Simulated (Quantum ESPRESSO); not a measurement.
# BaMn2As2: parallel and opposed starts

A self-consistent run ends on one state, which hangs on the start. Several orders of BaMn2As2 are started in Quantum ESPRESSO and their energies compared.

Method: PBEsol; plane waves with GBRV 1.5 PBEsol potentials, no spin-orbit coupling, in Quantum ESPRESSO 7.5.

**Measured values to reproduce.**

For BaMn2As2 (literature value, 10 K), “Large resistivity change and phase transition in LiMnAs” (2013, arxiv:1307.6404) quotes earlier work: moment (local moment per Mn) 3.88 μB [literature value quoted in the paper's theory part].

**1. Starting point**

Symmetry: I4/mmm, No. 139, tetragonal system. The conventional cell has a = 4.264 Å, b = 4.264 Å, c = 13.381 Å, α = 90.00°, β = 90.00°, γ = 90.00°. Nearest to Ba lie 8 As at 3.54 Å. Nearest to Mn lie 4 As at 2.61 Å. Nearest to As lie 4 Mn at 2.61 Å and 4 Ba at 3.54 Å. Farther neighbours are not listed.

Coordinates:

```cif
data_structure
_symmetry_space_group_name_H-M 'P 1'
_symmetry_Int_Tables_number 1
_cell_length_a 7.3384
_cell_length_b 7.3384
_cell_length_c 7.3384
_cell_angle_alpha 146.224
_cell_angle_beta 146.224
_cell_angle_gamma 48.515
_cell_volume 121.63
loop_
_atom_site_label
_atom_site_type_symbol
_atom_site_fract_x
_atom_site_fract_y
_atom_site_fract_z
_atom_site_occupancy
Ba1 Ba 0.00000 0.00000 0.00000 1
Mn2 Mn 0.75000 0.25000 0.50000 1
Mn3 Mn 0.25000 0.75000 0.50000 1
As4 As 0.63808 0.63808 0.00000 1
As5 As 0.36192 0.36192 0.00000 1
```

The cell comes from Materials Project 2023-11-01, a database of computed structures, and need not be the stable phase.

**2. Run 1, typed as ferro ++**

The signs are those of the starting moments on the seeded atoms, the atoms that are given a moment.

Contents of pw.in:

```
&CONTROL
  calculation = 'scf'
  prefix = 'pwscf'
  outdir = './tmp'
  pseudo_dir = './pseudo'
  disk_io = 'nowf'
/
&SYSTEM
  ibrav = 0
  celldm(1) = 8
  nat = 5
  ntyp = 3
  ecutwfc = 40
  ecutrho = 280
  nbnd = 38
  occupations = 'smearing'
  smearing = 'fd'
  degauss = 0.00367493
  nspin = 2
  starting_magnetization(1) = 0
  starting_magnetization(2) = 0.2333
  starting_magnetization(3) = 0
/
&ELECTRONS
  conv_thr = 1d-08
  electron_maxstep = 150
  mixing_beta = 0.3
/
ATOMIC_SPECIES
Ba    137.3270 ba_pbesol_v1.uspp.F.UPF
Mn     54.9380 mn_pbesol_v1.5.uspp.F.UPF
As     74.9216 as_pbesol_v1.uspp.F.UPF
CELL_PARAMETERS alat
  -0.5035741596993    0.5035741596993    1.5803981602362
   0.5035741596993   -0.5035741596993    1.5803981602362
   0.5035741596993    0.5035741596993   -1.5803981602362
ATOMIC_POSITIONS crystal
Ba      0.0000000000    0.0000000000    0.0000000000
Mn      0.7500000000    0.2500000000    0.5000000000
Mn      0.2500000000    0.7500000000    0.5000000000
As      0.6380767200    0.6380767200    0.0000000000
As      0.3619232800    0.3619232800    0.0000000000
K_POINTS automatic
12 12 12 0 0 0
```

Run with:

```
> OMP_NUM_THREADS=1 mpirun -n 4 pw.x -nk 4 -in pw.in > pw.out
```

Output:

```text
Program PWSCF v.7.5 starts

     Message from routine setup:
     using ibrav=0 with symmetry is DISCOURAGED, use correct ibrav instead

     K-points division:     npool     =       4
     Subspace diagonalization in iterative solution of the eigenvalue problem:

     G-vector sticks info
     --------------------
     sticks:   dense  smooth     PW     G-vecs:    dense   smooth      PW
     Sum        3205    1821    643                64911    28015    5807

     Using Slab Decomposition

     bravais-lattice index     =            0
     lattice parameter (alat)  =       8.0000  a.u.
     unit-cell volume          =     820.7735 (a.u.)^3
     number of atoms/cell      =            5
     number of atomic types    =            3
     number of electrons       =        50.00
     number of Kohn-Sham states=           38
     kinetic-energy cutoff     =      40.0000  Ry
     charge density cutoff     =     280.0000  Ry
     scf convergence threshold =      1.0E-08
     mixing beta               =       0.3000
     number of iterations used =            8  plain     mixing
     Exchange-correlation= SLA  PW   PSX  PSC
                           (   1   4  10   8   0   0   0)

     celldm(1)=   8.000000  celldm(2)=   0.000000  celldm(3)=   0.000000
     celldm(4)=   0.000000  celldm(5)=   0.000000  celldm(6)=   0.000000

     crystal axes: (cart. coord. in units of alat)
               a(1) = (  -0.503574   0.503574   1.580398 )
               a(2) = (   0.503574  -0.503574   1.580398 )
               a(3) = (   0.503574   0.503574  -1.580398 )

     reciprocal axes: (cart. coord. in units 2 pi/alat)
               b(1) = ( -0.000000  0.992902  0.316376 )
               b(2) = (  0.992902 -0.000000  0.316376 )
               b(3) = (  0.992902  0.992902  0.000000 )

     PseudoPot. # 1 for Ba read from file:
     ba_pbesol_v1.uspp.F.UPF
     Pseudo is Ultrasoft + core correction, Zval = 10.0
     Generated by new atomic code, or converted to UPF format
     Using radial grid of  907 points,  7 beta functions with:
                l(1) =   0
                l(2) =   0
                l(3) =   1
                l(4) =   1
                l(5) =   2
                l(6) =   2
                l(7) =   3
     Q(r) pseudized with  6 coefficients,  rinner =    1.700   1.700   1.700
                                                       1.700   1.700   1.700
                                                       1.700

     PseudoPot. # 2 for Mn read from file:
     mn_pbesol_v1.5.uspp.F.UPF
     Pseudo is Ultrasoft + core correction, Zval = 15.0
     Generated by new atomic code, or converted to UPF format
     Using radial grid of  859 points,  6 beta functions with:
                l(1) =   0
                l(2) =   0
                l(3) =   1
                l(4) =   1
                l(5) =   2
                l(6) =   2
     Q(r) pseudized with  8 coefficients,  rinner =    0.950   0.950   0.950
                                                       0.950   0.950

     PseudoPot. # 3 for As read from file:
     as_pbesol_v1.uspp.F.UPF
     Pseudo is Ultrasoft + core correction, Zval =  5.0
     Generated by new atomic code, or converted to UPF format
     Using radial grid of  875 points,  6 beta functions with:
                l(1) =   0
                l(2) =   0
                l(3) =   1
                l(4) =   1
                l(5) =   2
                l(6) =   2
     Q(r) pseudized with  8 coefficients,  rinner =    1.300   1.300   1.300
                                                       1.300   1.300

     atomic species   valence    mass     pseudopotential
     Ba               10.00   137.32700     Ba( 1.00)
     Mn               15.00    54.93800     Mn( 1.00)
     As                5.00    74.92160     As( 1.00)

     Starting magnetic structure
     atomic species   magnetization
     Ba              0.000
     Mn              0.233
     As              0.000

     16 Sym. Ops., with inversion, found

   Cartesian axes

     site n.     atom                  positions (alat units)
         1        Ba     tau(   1) = (   0.0000000   0.0000000   0.0000000  )
         2        Mn     tau(   2) = (   0.0000000   0.5035742   0.7901991  )
         3        Mn     tau(   3) = (   0.5035742   0.0000000   0.7901991  )
         4        As     tau(   4) = (   0.0000000   0.0000000   2.0168305  )
         5        As     tau(   5) = (  -0.0000000  -0.0000000   1.1439658  )

     number of k points=   163  Fermi-Dirac smearing, width (Ry)=  0.0037

     Number of k-points >= 100: set verbosity='high' to print them.

     Dense  grid:    64911 G-vectors     FFT dimensions: (  75,  75,  75)

     Smooth grid:    28015 G-vectors     FFT dimensions: (  60,  60,  60)

     Check: negative core charge=   -0.000019
     Generating pointlists ...
     new r_m :   0.3445 (alat units)  2.7563 (a.u.) for type    1
     new r_m :   0.2539 (alat units)  2.0309 (a.u.) for type    2
     new r_m :   0.2539 (alat units)  2.0309 (a.u.) for type    3

     Initial potential from superposition of free atoms

     starting charge      48.9856, renormalised to      50.0000

     negative rho (up, down):  4.925E-02 4.927E-02
     Starting wfcs are   47 randomized atomic wfcs

     Self-consistent Calculation

     iteration #  1     ecut=    40.00 Ry     beta= 0.30
     Davidson diagonalization with overlap
     ethr =  1.00E-02,  avg # of iterations =  2.9

     negative rho (up, down):  4.741E-02 4.747E-02

     total energy              =    -572.01781710 Ry
     estimated scf accuracy    <       1.46566272 Ry

     total magnetization       =     6.38 Bohr mag/cell
     absolute magnetization    =     6.68 Bohr mag/cell

     iteration #  2     ecut=    40.00 Ry     beta= 0.30
     Davidson diagonalization with overlap
     ethr =  2.93E-03,  avg # of iterations =  2.3

     negative rho (up, down):  4.704E-02 4.712E-02

     total energy              =    -572.07812310 Ry
     estimated scf accuracy    <       2.91389945 Ry

     total magnetization       =     5.05 Bohr mag/cell
     absolute magnetization    =     5.82 Bohr mag/cell

     iteration #  3     ecut=    40.00 Ry     beta= 0.30
     Davidson diagonalization with overlap
     ethr =  2.93E-03,  avg # of iterations =  1.3

     negative rho (up, down):  4.588E-02 4.608E-02

     total energy              =    -572.42174788 Ry
     estimated scf accuracy    <       0.09142042 Ry

     total magnetization       =     7.29 Bohr mag/cell
     absolute magnetization    =     7.58 Bohr mag/cell

     [... further iterations left out ...]

     iteration # 10     ecut=    40.00 Ry     beta= 0.30
     Davidson diagonalization with overlap
     ethr =  1.65E-08,  avg # of iterations =  4.5

     negative rho (up, down):  4.402E-02 4.473E-02

     total energy              =    -572.44022120 Ry
     estimated scf accuracy    <       0.00000217 Ry

     total magnetization       =     7.87 Bohr mag/cell
     absolute magnetization    =     8.25 Bohr mag/cell

     iteration # 11     ecut=    40.00 Ry     beta= 0.30
     Davidson diagonalization with overlap
     ethr =  4.35E-09,  avg # of iterations =  3.6

     negative rho (up, down):  4.403E-02 4.473E-02

     total energy              =    -572.44022316 Ry
     estimated scf accuracy    <       0.00000076 Ry

     total magnetization       =     7.86 Bohr mag/cell
     absolute magnetization    =     8.24 Bohr mag/cell

     iteration # 12     ecut=    40.00 Ry     beta= 0.30
     Davidson diagonalization with overlap
     ethr =  1.53E-09,  avg # of iterations =  2.5

     negative rho (up, down):  4.403E-02 4.473E-02

     total energy              =    -572.44022351 Ry
     estimated scf accuracy    <       0.00000005 Ry

     total magnetization       =     7.86 Bohr mag/cell
     absolute magnetization    =     8.24 Bohr mag/cell

     iteration # 13     ecut=    40.00 Ry     beta= 0.30
     Davidson diagonalization with overlap
     ethr =  9.92E-11,  avg # of iterations =  4.2

     negative rho (up, down):  4.403E-02 4.473E-02

     Magnetic moment per site  (integrated on atomic sphere of radius R)
     atom   1 (R=0.345)  charge=  8.0180  magn=  0.0521
     atom   2 (R=0.254)  charge= 13.3056  magn=  3.6333
     atom   3 (R=0.254)  charge= 13.3056  magn=  3.6333
     atom   4 (R=0.254)  charge=  3.0543  magn= -0.0615
     atom   5 (R=0.254)  charge=  3.0543  magn= -0.0615

     End of self-consistent calculation

     Number of k-points >= 100: set verbosity='high' to print the bands.

     the Fermi energy is     9.0485 ev

!    total energy              =    -572.44022356 Ry
     estimated scf accuracy    <          5.4E-09 Ry
     smearing contrib. (-TS)   =      -0.00275528 Ry
     internal energy E=F+TS    =    -572.43746827 Ry

     The total energy is F=E-TS. E is the sum of the following terms:
     one-electron contribution =    -374.29415056 Ry
     hartree contribution      =     203.60208653 Ry
     xc contribution           =    -142.86992002 Ry
     ewald contribution        =    -258.87548423 Ry

     total magnetization       =     7.86 Bohr mag/cell
     absolute magnetization    =     8.24 Bohr mag/cell

     convergence has been achieved in  13 iterations

=------------------------------------------------------------------------------=
   JOB DONE.
=------------------------------------------------------------------------------=
```

The job ended after 11 min (4 MPI ranks of Intel Xeon at 2.70GHz, shared host; peak memory 1.6 GiB).

Spin moment in the atom's sphere by atom:

| atom | spin moment in the atom's sphere (μB) |
| --- | --- |
| Ba1 | 0.05 |
| Mn2 | 3.63 |
| Mn3 | 3.63 |
| As4 | -0.06 |
| As5 | -0.06 |

Numbers from this step:

```yaml
smearing_term_ts: 0.03749 eV
magnetization: 7.862 μB
absolute_magnetization: 8.239 μB
final_state: ferromagnetic
```

[end of part 1 of 2]

[Logs and program files are shortened in this print: banners, set-up blocks, solver, clock and traceback lines can be left out without a mark of their own.]

[Logs are printed without paths, hosts, clocks, repeated set-up lines and the standing remarks that a program may print on its own settings, such as how far it seeks lower states.]

[Hosts, paths, dates, database ids (printed as entryN), source tags and the programs' standing remarks are cut or masked in the printed files.]

[Where a cell is said to come from a database of computed structures, the database is the Materials Project.]
